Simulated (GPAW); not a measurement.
# A GW run on KBr (Fm-3m) in GPAW, with inputs changed

Aim: change inputs of a GW run on KBr (Fm-3m) and see what moves.

Method: PBE and many-body steps on it, plane waves, in GPAW 26.7.0.

Report form: the programs' logs are mostly left out.

**1. The structure**

It takes space group Fm-3m (No. 225, cubic). The conventional cell has a = 6.600 Å, b = 6.600 Å, c = 6.600 Å, α = 90.00°, β = 90.00°, γ = 90.00°. K has 6 Br at 3.30 Å nearest. Nearest to Br lie 6 K at 3.30 Å. Farther neighbours and most contacts between anions are not listed.

Structure file:

```cif
data_structure
_symmetry_space_group_name_H-M 'P 1'
_symmetry_Int_Tables_number 1
_cell_length_a 4.6669
_cell_length_b 4.6669
_cell_length_c 4.6669
_cell_angle_alpha 60.000
_cell_angle_beta 60.000
_cell_angle_gamma 60.000
_cell_volume 71.87
loop_
_atom_site_label
_atom_site_type_symbol
_atom_site_fract_x
_atom_site_fract_y
_atom_site_fract_z
_atom_site_occupancy
K1 K 0.00000 0.00000 0.00000 1
Br2 Br 0.50000 0.50000 0.50000 1
```

The cell and positions come from the Crystallography Open Database and are kept as given unless a step says otherwise.

**2. Base**

This step: GPAW 26.7.0; G0W0 on PBE, plane waves, PAW.

Now the one-shot GW correction: screening in the RPA, then the self-energy of the levels asked for.

Contents of run.py:

```python
import json
import numpy as np
from gpaw.mpi import world
from gpaw.response.g0w0 import G0W0

gw = G0W0('full.gpw',
    filename='gw',
    kpts=[0],
    bands=(6, 10),
    ecut=105,
    nbands=175,
    integrate_gamma='WS',
    ppa=True)
gw.calculate()
res = {mode: {k: v for k, v in r.items() if k != 'sigma_eskwn'}
       for mode, r in gw.all_results.items()}

if world.rank == 0:
    with open('result.json', 'w') as f:
        json.dump(res, f, default=lambda x: x.tolist())
```

Launch:

```
$ mpirun -n 8 gpaw python run.py
```

Run time: 41 s. Hardware: 8 MPI ranks of Arm Neoverse V1, shared host; peak memory 2.3 GiB; 5.1 min of CPU time.

Numbers from this step:

| Property | Result |
| --- | --- |
| G0W0 gap on the points computed | 6.897 eV |
| least direct G0W0 gap on the computed points | 6.897 eV |
| Z at the valence top | 0.8247 |
| Z at the conduction bottom | 0.8729 |
| starting gap on the mesh | 4.442 eV |
| k of the valence top | 0, 0, 0 |
| k of the conduction bottom | 0, 0, 0 |

The gap on the mesh goes from 4.44 eV to 6.90 eV, a correction of +2.46 eV.

**3. Low response cutoff**

Edit run.py of step 2 so:

```diff
@@ -9,4 +9,4 @@
     bands=(6, 10),
-    ecut=105,
-    nbands=175,
+    ecut=30,
+    nbands=270,
     integrate_gamma='WS',
```

Launch:

```
$ mpirun -n 8 gpaw python run.py
```

Elapsed: 43 s, on 8 MPI ranks; peak memory 2.5 GiB; 4.9 min of CPU time.

Numbers from this step:

| Quantity | Value |
| --- | --- |
| G0W0 gap on the points computed | 6.472 eV |
| least direct G0W0 gap on the computed points | 6.472 eV |
| Z at the valence top | 0.8373 |
| Z at the conduction bottom | 0.8730 |
| starting gap on the mesh | 4.442 eV |
| k of the valence top | 0, 0, 0 |
| k of the conduction bottom | 0, 0, 0 |

**4. Unknown treatment of q = 0**

Edit run.py of step 3 so:

```diff
@@ -9,5 +9,5 @@
     bands=(6, 10),
-    ecut=30,
+    ecut=140,
     nbands=270,
-    integrate_gamma='WS',
+    integrate_gamma='analytic',
     ppa=True)
```

Launch:

```
$ mpirun -n 8 gpaw python run.py
```

Wall time 13 s (8 MPI ranks); peak memory 0.94 GiB.

The run stopped with an error after 13 s.

The fault put into this input: unknown treatment of q = 0.

**5. The runs together**

Times are wall times on 8 MPI ranks of Arm Neoverse V1, shared host, good to a factor of about two.

```
                run   mesh  bands  screening cutoff (eV)  DFT gap (eV)  gap on the mesh (eV)  direct (eV)  time
               base  4×4×4    175                    105         4.442                 6.897        6.897  41 s
low response cutoff  4×4×4    270                     30         4.442                 6.472        6.472  43 s
```

**6. Results**

| Property | Result |
| --- | --- |
| base | 6.897 eV |
| low response cutoff | 6.472 eV |
| known limits | not at the basis limit; no spin-orbit coupling |

Low response cutoff: −0.425 eV against base (keys changed: ecut_chi and nbands; the shift is their joint effect). Bands and cutoff are finite, so the gap is not at the basis limit. The miss can reach some tenths of an eV and take either sign; the mesh is an error of its own. These stock PAW sets were not made for GW; the filled d or f shell of Br lies in the frozen core, which bears on start and correction. In the G0W0 runs levels were corrected at 1 k point alone, so a gap called «on the mesh» is the least over those, and an edge elsewhere would be missed. The many-body steps are scalar-relativistic: spin-orbit coupling is not in them.

[Paths, hosts, dates, memory and timing lines, banners, echoed tables and standing remarks are left out of the program output.]

[Logs are printed without paths, hosts, clocks, repeated set-up lines and the standing remarks that a program may print on its own settings, such as how far it seeks lower states.]

[Runs of the session that timed out or met a known fault of the program may be left out.]

[Hosts, paths, dates, database ids (printed as entryN), source tags and the programs' standing remarks are cut or masked in the printed files.]
